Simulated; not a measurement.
## RbMnBr3: the g tensor from first principles

Aim: the g tensor that the resonance of RbMnBr3 should show and the anisotropy of its spins, with the hyperfine coupling at the magnetic ion.

Method: DFT, PBE+U, plane-wave PAW, PAW set soft_2, collinear spin, scalar-relativistic.

## (1) The starting structure

The structure is hexagonal, space group P6_3/mmc (No. 194). Conventional cell: a = 7.560 Å, b = 7.560 Å, c = 6.350 Å, α = 90.00°, β = 90.00°, γ = 120.00°. Nearest to Rb lie 12 Br at 3.78 to 3.87 Å. Br has 2 Mn at 2.68 Å and 4 Rb at 3.78 to 3.87 Å nearest. Mn has 6 Br at 2.68 Å nearest. Farther neighbours and most contacts between anions are not listed.

The structure is an entry of the Crystallography Open Database.

The 2 Mn moments of the cell that is run start parallel. In a paramagnet exchange averages the ions' tensors into one line, which the cell's tensor stands for; it tells nothing where the spins pair up instead.

## (2) Ground state and spin-orbit pass

One collinear run gives the spin density, also at the nuclei; a second pass then couples the two spin channels by spin-orbit coupling for several directions of the moment, which gives orbital moments and direction energies. U = 4 eV on Mn is meant to offset the tendency of semilocal functionals to spread the spin.

input.yaml

```yaml
crystal:
  lattice:
    - [7.56, 0.0, 0.0]
    - [-3.78, 6.5471520526, 0.0]
    - [0.0, 0.0, 6.35]
  atoms:
    - { symbol: Rb, position: [0.6666666667, 0.3333333333, 0.25] }
    - { symbol: Rb, position: [0.3333333333, 0.6666666667, 0.75] }
    - { symbol: Br, position: [0.3299999999, 0.165, 0.75] }
    - { symbol: Br, position: [0.165, 0.835, 0.25] }
    - { symbol: Br, position: [0.835, 0.6700000001, 0.75] }
    - { symbol: Br, position: [0.6700000001, 0.835, 0.25] }
    - { symbol: Br, position: [0.835, 0.165, 0.75] }
    - { symbol: Br, position: [0.165, 0.3299999999, 0.25] }
    - { symbol: Mn, position: [0.0, 0.0, 0.5], spin: 5.0 }
    - { symbol: Mn, position: [0.0, 0.0, 0.0], spin: 5.0 }
magnetization:
  spin_polarized: true
kpoints:
  mp_grid: { grid: [3, 3, 3] }
scf:
  lower_state_search: "off"
  occupations: { method: fermi_dirac, width: 0.01 }
hamiltonian:
  xc: pbe
  hubbard: [{ species: Mn, l: d, u_eff: 4 }]
output:
  efg:
    contact_densities: true
    quadrupole_moments_barn: { Rb: 0.1335, Br: 0.2579, Mn: 0.33 }
  forces: true
  eigenstates:
    nscf_kmesh: { grid: [3, 3, 3] }
    top_band: c139
    magnetocrystalline_anisotropy:
      directions:
# [... lines on directions and stored grids left out ...]
```

Started as:

```bash
$ dft run input.yaml --threads 2 --pin off --max-ram 5120MiB --backend cpu --events-out ev --progress --plain --runs-dir out
```

Numbers of over 12 decimals in the logs are rounded to 6 here.

Output:

```text
[...]
Rb: output.efg is read without spin–orbit coupling, which moves field gradients at and beside such atoms by some per cent and up to a factor of two; PAW files take it under magnetization.noncollinear and magnetization.spin_orbit
Engine: dft, x86_64-unknown-linux-gnu
Pseudopotentials: kind: paw
Pseudopotential: Rb, paw, valence charge 9, recommended cutoff 420 eV (normal), Rb.paw
Pseudopotential: Br, paw, valence charge 7, recommended cutoff 420 eV (normal), Br.paw
Pseudopotential: Mn, paw, valence charge 15, recommended cutoff 420 eV (normal), Mn.paw
Functional definition: PBE
  parameter kappa = 0.804
  parameter beta = 0.066725
  exchange = pbe_x(kappa = kappa, mu = beta*pi^2/3)
  correlation = pbe_c(beta = beta)
Crystal: 10 atoms, lattice volume = 314.303 Å³
Basis set: ecut = 420 eV, 6201 PW (Γ), exchange–correlation on 108×108×90 points (8 copies of the dense FFT grid, shifted against one another)
Bands: 60, of which v1, the nominal top of the filled ones, is band 45 counted from 1 (44 counted from 0)
Symmetry: 24 space group operations
Space group: P63/mmc (ITA 194), of the structure as read, at distance tolerance 6.8e-5 Å
Magnetic group: BNS 194.263 (UNI 1493), of the structure as read, at distance tolerance 6.8e-5 Å
k-points: 6 of 27
Non-local potential: Rb, projectors of the file, l = 0: 3, l = 1: 2, l = 2: 2
Non-local potential: Br, projectors of the file, l = 0: 2, l = 1: 2, l = 2: 2
Non-local potential: Mn, projectors of the file, l = 0: 3, l = 1: 2, l = 2: 3, l = 3: 1
PAW form: soft (Blöchl's): semilocal exchange-correlation on the pseudo side does not see the compensation charge
PAW one-centre angular grid: Rb, 110 points (default); XC on 64 Gauss nodes
PAW one-centre angular grid: Br, 110 points (default); XC on 64 Gauss nodes
PAW one-centre angular grid: Mn, 590 points (default); XC on 64 Gauss nodes
Initial density: superposition of atomic densities (chi_scale 0.1, normalization cell, long waves kept (reshape's long-wave potential 0.00 eV rms))
Starting moments: Σ|m| = 10 μB on 2 of 10 sites
Initial wavefunctions: pseudopotential atomic-orbital guess
Functional: x = pbe(κ = 0.804, μ = 0.219515), c = pbe(β = 0.066725)
SCF iter   1: F=—  HF=-31049.541534 eV  |F-HF|=—  |Δ(HF+E_count)|=         —  Δρ=7.47e-2 (↑3.98e-2 ↓7.47e-2)  dr2=5.58e1  dr2_m=1.09e0  M=9.333 μB ∫|m|=9.338 μB  β_m=0.30  ethr=3.10e-3  ⟨swp⟩=9.8  Hψ=3439  notcnv=0
preconditioner: auto → Resta (q_TF=auto, 2.215 Å⁻¹)  ε∞=3.8  [insulator: Δε(μ)=0.079 eV  Ē_g=10.472 eV  σ=0.010 eV  W_gap=0.50  n_scr=70 (ndim 8)  ℏωp=17.5 eV  f_vac=0.004  D(μ)=1.87/eV (n_scr^D=8)  ε∞_Penn≈3.8]
spin=Collinear: Resta preconditioning applied to the charge; magnetization (m = ρ↑ − ρ↓) channel mixes plain (no charge-response kernel on spin).
SCF iter   2: F=—  HF=-31042.816585 eV  |F-HF|=—  |Δ(HF+E_count)|=    6.72e0  Δρ=1.02e-2 (↑1.02e-2 ↓8.64e-3)  dr2=1.45e0  dr2_m=2.15e-2  M=10.000 μB ∫|m|=10.005 μB  β_m=0.30  ethr=3.10e-3  ⟨swp⟩=4.0  Hψ=1806  notcnv=0  defer=78
Mixer restart at iter 2: flushing history
spin-set hold released at iteration 2 (the charge has settled, or the pull on large starting moments outlasts its swing): the magnetisation degrees of freedom join the quasi-Newton model from the next iteration; the mixer history was flushed
SCF iter   3: F=—  HF=-31042.440887 eV  |F-HF|=—  |Δ(HF+E_count)|=   3.76e-1  Δρ=6.01e-3 (↑5.98e-3 ↓6.01e-3)  dr2=7.82e-1  dr2_m=4.71e-3  M=10.000 μB ∫|m|=10.007 μB  β_m=0.55  ethr=1.61e-3  ⟨swp⟩=2.4  Hψ=1022  notcnv=0  defer=78
SCF iter   4: F=—  HF=-31042.152673 eV  |F-HF|=—  |Δ(HF+E_count)|=   2.88e-1  Δρ=2.27e-3 (↑2.27e-3 ↓2.17e-3)  dr2=1.02e-1  dr2_m=5.76e-4  M=10.000 μB ∫|m|=10.017 μB  β_m=0.63  ethr=8.69e-4  ⟨swp⟩=3.7  Hψ=1359  notcnv=0  defer=74
SCF iter   5: F=—  HF=-31042.139507 eV  |F-HF|=—  |Δ(HF+E_count)|=   1.32e-2  Δρ=9.68e-4 (↑9.68e-4 ↓9.29e-4)  dr2=1.48e-2  dr2_m=7.43e-5  M=10.000 μB ∫|m|=10.021 μB  β_m=0.80  ethr=1.13e-4  ⟨swp⟩=3.7  Hψ=1260  notcnv=0  defer=78
SCF iter   6: F=—  HF=-31042.139321 eV  |F-HF|=—  |Δ(HF+E_count)|=   1.85e-4  Δρ=2.01e-4 (↑2.01e-4 ↓1.89e-4)  dr2=6.00e-4  dr2_m=2.40e-6  M=10.000 μB ∫|m|=10.022 μB  β_m=0.90  ethr=1.64e-5  ⟨swp⟩=3.1  Hψ=1307  notcnv=0  defer=82
SCF iter   7: F=—  HF=-31042.139858 eV  |F-HF|=—  |Δ(HF+E_count)|=   5.36e-4  Δρ=6.21e-5 (↑5.33e-5 ↓6.21e-5)  dr2=7.84e-5  dr2_m=3.45e-7  M=10.000 μB ∫|m|=10.022 μB  β_m=0.95  ethr=6.66e-7  ⟨swp⟩=2.0  Hψ=1084  notcnv=0  defer=82
SCF iter   8: F=—  HF=-31042.139782 eV  |F-HF|=—  |Δ(HF+E_count)|=   7.56e-5  Δρ=1.57e-5 (↑1.57e-5 ↓1.22e-5)  dr2=2.31e-6  dr2_m=2.91e-8  M=10.000 μB ∫|m|=10.022 μB  β_m=0.97  ethr=8.71e-8  ⟨swp⟩=2.0  Hψ=1028  notcnv=0  defer=82
SCF iter   9: F=—  HF=-31042.139785 eV  |F-HF|=—  |Δ(HF+E_count)|=   2.46e-6  Δρ=3.36e-6 (↑2.66e-6 ↓3.36e-6)  dr2=1.57e-7  dr2_m=1.18e-9  M=10.000 μB ∫|m|=10.022 μB  β_m=0.99  ethr=2.57e-9  ⟨swp⟩=2.0  Hψ=1022  notcnv=0  defer=82
SCF iter  10: F=-31042.139785 eV  HF=-31042.139785 eV  |F-HF|=7.74e-9  |Δ(HF+E_count)|=   3.06e-7  Δρ=1.38e-6 (↑1.38e-6 ↓9.83e-7)  dr2=1.63e-8  dr2_m=2.56e-10  M=10.000 μB ∫|m|=10.022 μB  ethr=1.11e-10  ⟨swp⟩=20.8  Hψ=6046  notcnv=0
SCF 1 converged in 10 iterations: F = -31042.139785 eV  dr2 = 1.63e-8
  greatest PAW one-centre occupation: 1.003 electrons in one spin orbital (limit 2), on the Mn atom at site 9 (counted from 0), in its partial waves of l = 1
NSCF: frozen V_eff on 6 k-points
Magnetocrystalline anisotropy: 0 of 6 k-points coupled
Magnetocrystalline anisotropy: 6 of 6 k-points coupled
SCF converged after 10 iterations
Magnetization: 10.0000 μB (50.0000 up, 40.0000 down)
Absolute magnetization: 10.0212 μB (∫|ρ↑−ρ↓|, with the PAW one-centre terms)
Spin contamination: 0.0173 ħ² per cell (⟨S²⟩ above its minimum at these occupations)
Per-site moments (μB) at R_I (Å): [(0.00367288, 1.559276), (0.00367288, 1.559276), (0.043349, 1.105944), (0.043349, 1.105944), (0.043349, 1.105944), (0.043349, 1.105944), (0.043349, 1.105944), (0.043349, 1.105944), (4.527311, 1.105944), (4.527311, 1.105944)]
Free energy (F): -31042.139785 eV
Harris-Foulkes:  -31042.139785 eV  (|F-HF|=7.74e-9)
Internal energy: -31042.139785 eV  (E = F + TS)
E sigma→0 (E₀):  -31042.139785 eV
Fermi energy:    5.142015 eV
[...]
--- Forces (eV/Å), atoms counted from 1 ---
  atom   1  Rb     0.00000000    -0.00000000    -0.00000000
  atom   2  Rb     0.00000000     0.00000000     0.00000000
  atom   3  Br     0.15626104     0.09021735     0.00000000
  atom   4  Br     0.15626104    -0.09021735    -0.00000000
  atom   5  Br     0.00000000    -0.18043470    -0.00000000
  atom   6  Br    -0.15626104    -0.09021735    -0.00000000
  atom   7  Br    -0.15626104     0.09021735     0.00000000
  atom   8  Br     0.00000000     0.18043470     0.00000000
  atom   9  Mn     0.00000000     0.00000000     0.00000000
  atom  10  Mn     0.00000000     0.00000000    -0.00000000
  max |Σ_I F_I| component: 8.33e-17 eV/Å
--- PAW observables at the nuclei: V_zz in 10²¹ V/m², potentials from the cell's mean, atoms counted from 1 ---
[...]
atom   5  Br V_zz =   -12.257430   η = 0.7108   by run symmetry: allowed   C_q = -76.4373 MHz
            electrostatic potential = -4906.341583 V   contact ρ = 293240.478502 e/Å³   contact ρ_s (e/Å³): all electrons +1.379916, valence +1.314232
  atom   6  Br V_zz =   -12.257430   η = 0.7108   by run symmetry: allowed   C_q = -76.4373 MHz
            electrostatic potential = -4906.341583 V   contact ρ = 293240.478502 e/Å³   contact ρ_s (e/Å³): all electrons +1.379916, valence +1.314232
  atom   7  Br V_zz =   -12.257430   η = 0.7108   by run symmetry: allowed   C_q = -76.4373 MHz
            electrostatic potential = -4906.341583 V   contact ρ = 293240.478502 e/Å³   contact ρ_s (e/Å³): all electrons +1.379916, valence +1.314232
  atom   8  Br V_zz =   -12.257430   η = 0.7108   by run symmetry: allowed   C_q = -76.4373 MHz
            electrostatic potential = -4906.341583 V   contact ρ = 293240.478502 e/Å³   contact ρ_s (e/Å³): all electrons +1.379916, valence +1.314232
  atom   9  Mn V_zz =    -0.268490   η = 0.0000   by run symmetry: allowed   C_q = -2.1424 MHz
            electrostatic potential = -3024.146810 V   contact ρ = 87781.219331 e/Å³   contact ρ_s (e/Å³): all electrons -3.475298, valence +6.089225
  atom  10  Mn V_zz =    -0.268490   η = 0.0000   by run symmetry: allowed   C_q = -2.1424 MHz
            electrostatic potential = -3024.146810 V   contact ρ = 87781.219331 e/Å³   contact ρ_s (e/Å³): all electrons -3.475298, valence +6.089225
--- Band table (eV; the first three rows and the last of 12) ---
[...]
Occupation matrices written to <dir>
```

Elapsed: 2.8 min, on 2 threads of Intel Xeon Platinum 8259CL at 2.50GHz (Skylake/Cascade Lake), shared host; peak memory 1.1 GiB.

The cell carries 10.00 μB, S = 5/2 on each ion. Mn (atom 9) has 6 Br at 2.68 Å round it and 4.53 μB in its sphere.

The spin-orbit pass, by direction of the magnetisation (its table summed over the atoms):

```tsv
direction	energy (meV)	orbital moment (μB)	on atom 10 (μB)
[1 0 0]	0.0000	0.0113	0.0060
[0 1 0]	0.0000	0.0113	0.0060
[0 0 1]	0.1958	0.0131	0.0056
[1 1 0]	0.0000	0.0113	0.0060
[1 0 1]	0.0978	0.0122	0.0058
[0 1 1]	0.0978	0.0122	0.0058
[1 1 1]	0.0652	0.0119	0.0059
```

With g(n) = 2.0023 + L(n)/S, L and S summed over the cell's ions (S = 5), fitted to a symmetric tensor and averaged over the point group, the principal values are:

```tsv
g	axis x	axis y	axis z
2.0046	0.00	1.00	0.00
2.0046	1.00	0.00	0.00
2.0049	0.00	0.00	1.00
```

The direction energies per ion, fitted to a tensor and divided by S(S − 1/2), give D = +0.158 cm⁻¹ (+4.73 GHz).

Isotropic hyperfine couplings from the spin density at the nuclei:

```tsv
atom	nucleus	atoms with this value	A_iso (MHz)
9	⁵⁵Mn	2	-113.7
3	⁸¹Br	6	49.5
1	⁸⁷Rb	2	4.4
```

The ion's own value rests on core polarisation and comes out too small in this program at this level.

## (3) Cost against result

No level is known beforehand to be right for these quantities, so the functional, U, numerical settings and the datasets are varied. All functionals run on PAW datasets made for PBE.

Times are on 2 threads of Intel Xeon Platinum 8259CL at 2.50GHz (Skylake/Cascade Lake), shared host.

```tsv
run	mesh	time	moment (μB)	g₁	g₂	g₃	D (MHz)	A_iso ⁵⁵Mn (MHz)	A_iso ⁸¹Br (MHz)
PBE+U Mn 4 eV	3×3×3	2.8 min	5.00	2.0046	2.0046	2.0049	4735	-113.7	49.5
PBE	3×3×3	2.7 min	5.00	2.0088	2.0088	2.0097	6433	-118.6	56.4
LDA	3×3×3	56 s	5.00	2.0102	2.0102	2.0112	7063	-114.0	52.7
PBE+U Mn 2 eV	3×3×3	2.5 min	5.00	2.0066	2.0066	2.0071	5357	-116.3	53.0
PBE+U Mn 4 eV, smearing 0.05 eV	3×3×3	2.3 min	5.00	2.0046	2.0046	2.0049	4735	-113.7	49.5
PBE+U Mn 4 eV, JTH datasets	3×3×3	2.7 min	5.00	2.0038	2.0038	2.0042	4758	-111.9	50.3
```

## (4) Results

```json
{"spin": "S = 5/2 on Mn (as for Mn²⁺ high-spin d⁵), 6 Br at 2.68 Å", "g": "⊥ 2.0046, ∥ 2.0049", "D": "+0.158 cm⁻¹ (+4.73 GHz)", "A_iso on Mn, atom 9": "-113.7 MHz (⁵⁵Mn)", "A_iso on Br, atom 3": "49.5 MHz (⁸¹Br)", "A_iso on Rb, atom 1": "4.4 MHz (⁸⁷Rb), unsettled: 4.4 to 8.0 over the runs"}
```

In words: As a paramagnet of local spins, RbMnBr3 has S = 5/2 on each ion and g = ⊥ 2.0046, ∥ 2.0049, with D = +0.158 cm⁻¹ (+4.73 GHz) (PBE+U Mn 4 eV); the run puts the contact coupling on Mn at -114 MHz. The shift from the free-electron value is small, as for a half-filled shell without orbital momentum. D > 0: the spin prefers the plane across the main axis. The mean g shift is +0.007 at U = 0 eV, +0.004 at U = 2 eV and +0.002 at U = 4 eV. The run with smearing 0.05 eV moves g by less than 0.0001. Over the levels the principal g values move by up to 0.0063. Other datasets (JTH, at their own cutoff of 1290 eV) move it by 0.0008. Over the levels whose D holds up it spans +0.158 cm⁻¹ (+4.73 GHz) to +0.236 cm⁻¹ (+7.06 GHz). Orbital moments are counted in the atomic spheres alone. The contact coupling of a d ion comes from core polarisation, which the runs underestimate, at times by more than half, by the functional and perhaps by the program's treatment of the core; the orbital part of the hyperfine coupling isn't included. The parallel pattern is a device, not a claim about the crystal's order. In it the couplings also hold the fields sent by neighbouring ions, which cancel in part in other patterns, so they aren't those of a dilute ion. In a concentrated magnet the direction energies also hold anisotropic exchange, and the dipolar anisotropy, which can be as large as this, is left out, so the crystal's easy axis can differ.

[Logs are printed without paths, hosts, clocks, repeated set-up lines and the standing remarks that a program may print on its own settings, such as how far it seeks lower states.]

[Hosts, paths, dates, database ids (printed as entryN), source tags and the programs' standing remarks are cut or masked in the printed files.]

[A later check with an all-electron program, on Mn²⁺ in one crystal, gave about the same coupling, so for Mn the shortfall against experiment is probably not the program's treatment of the core; other ions were not checked so.]
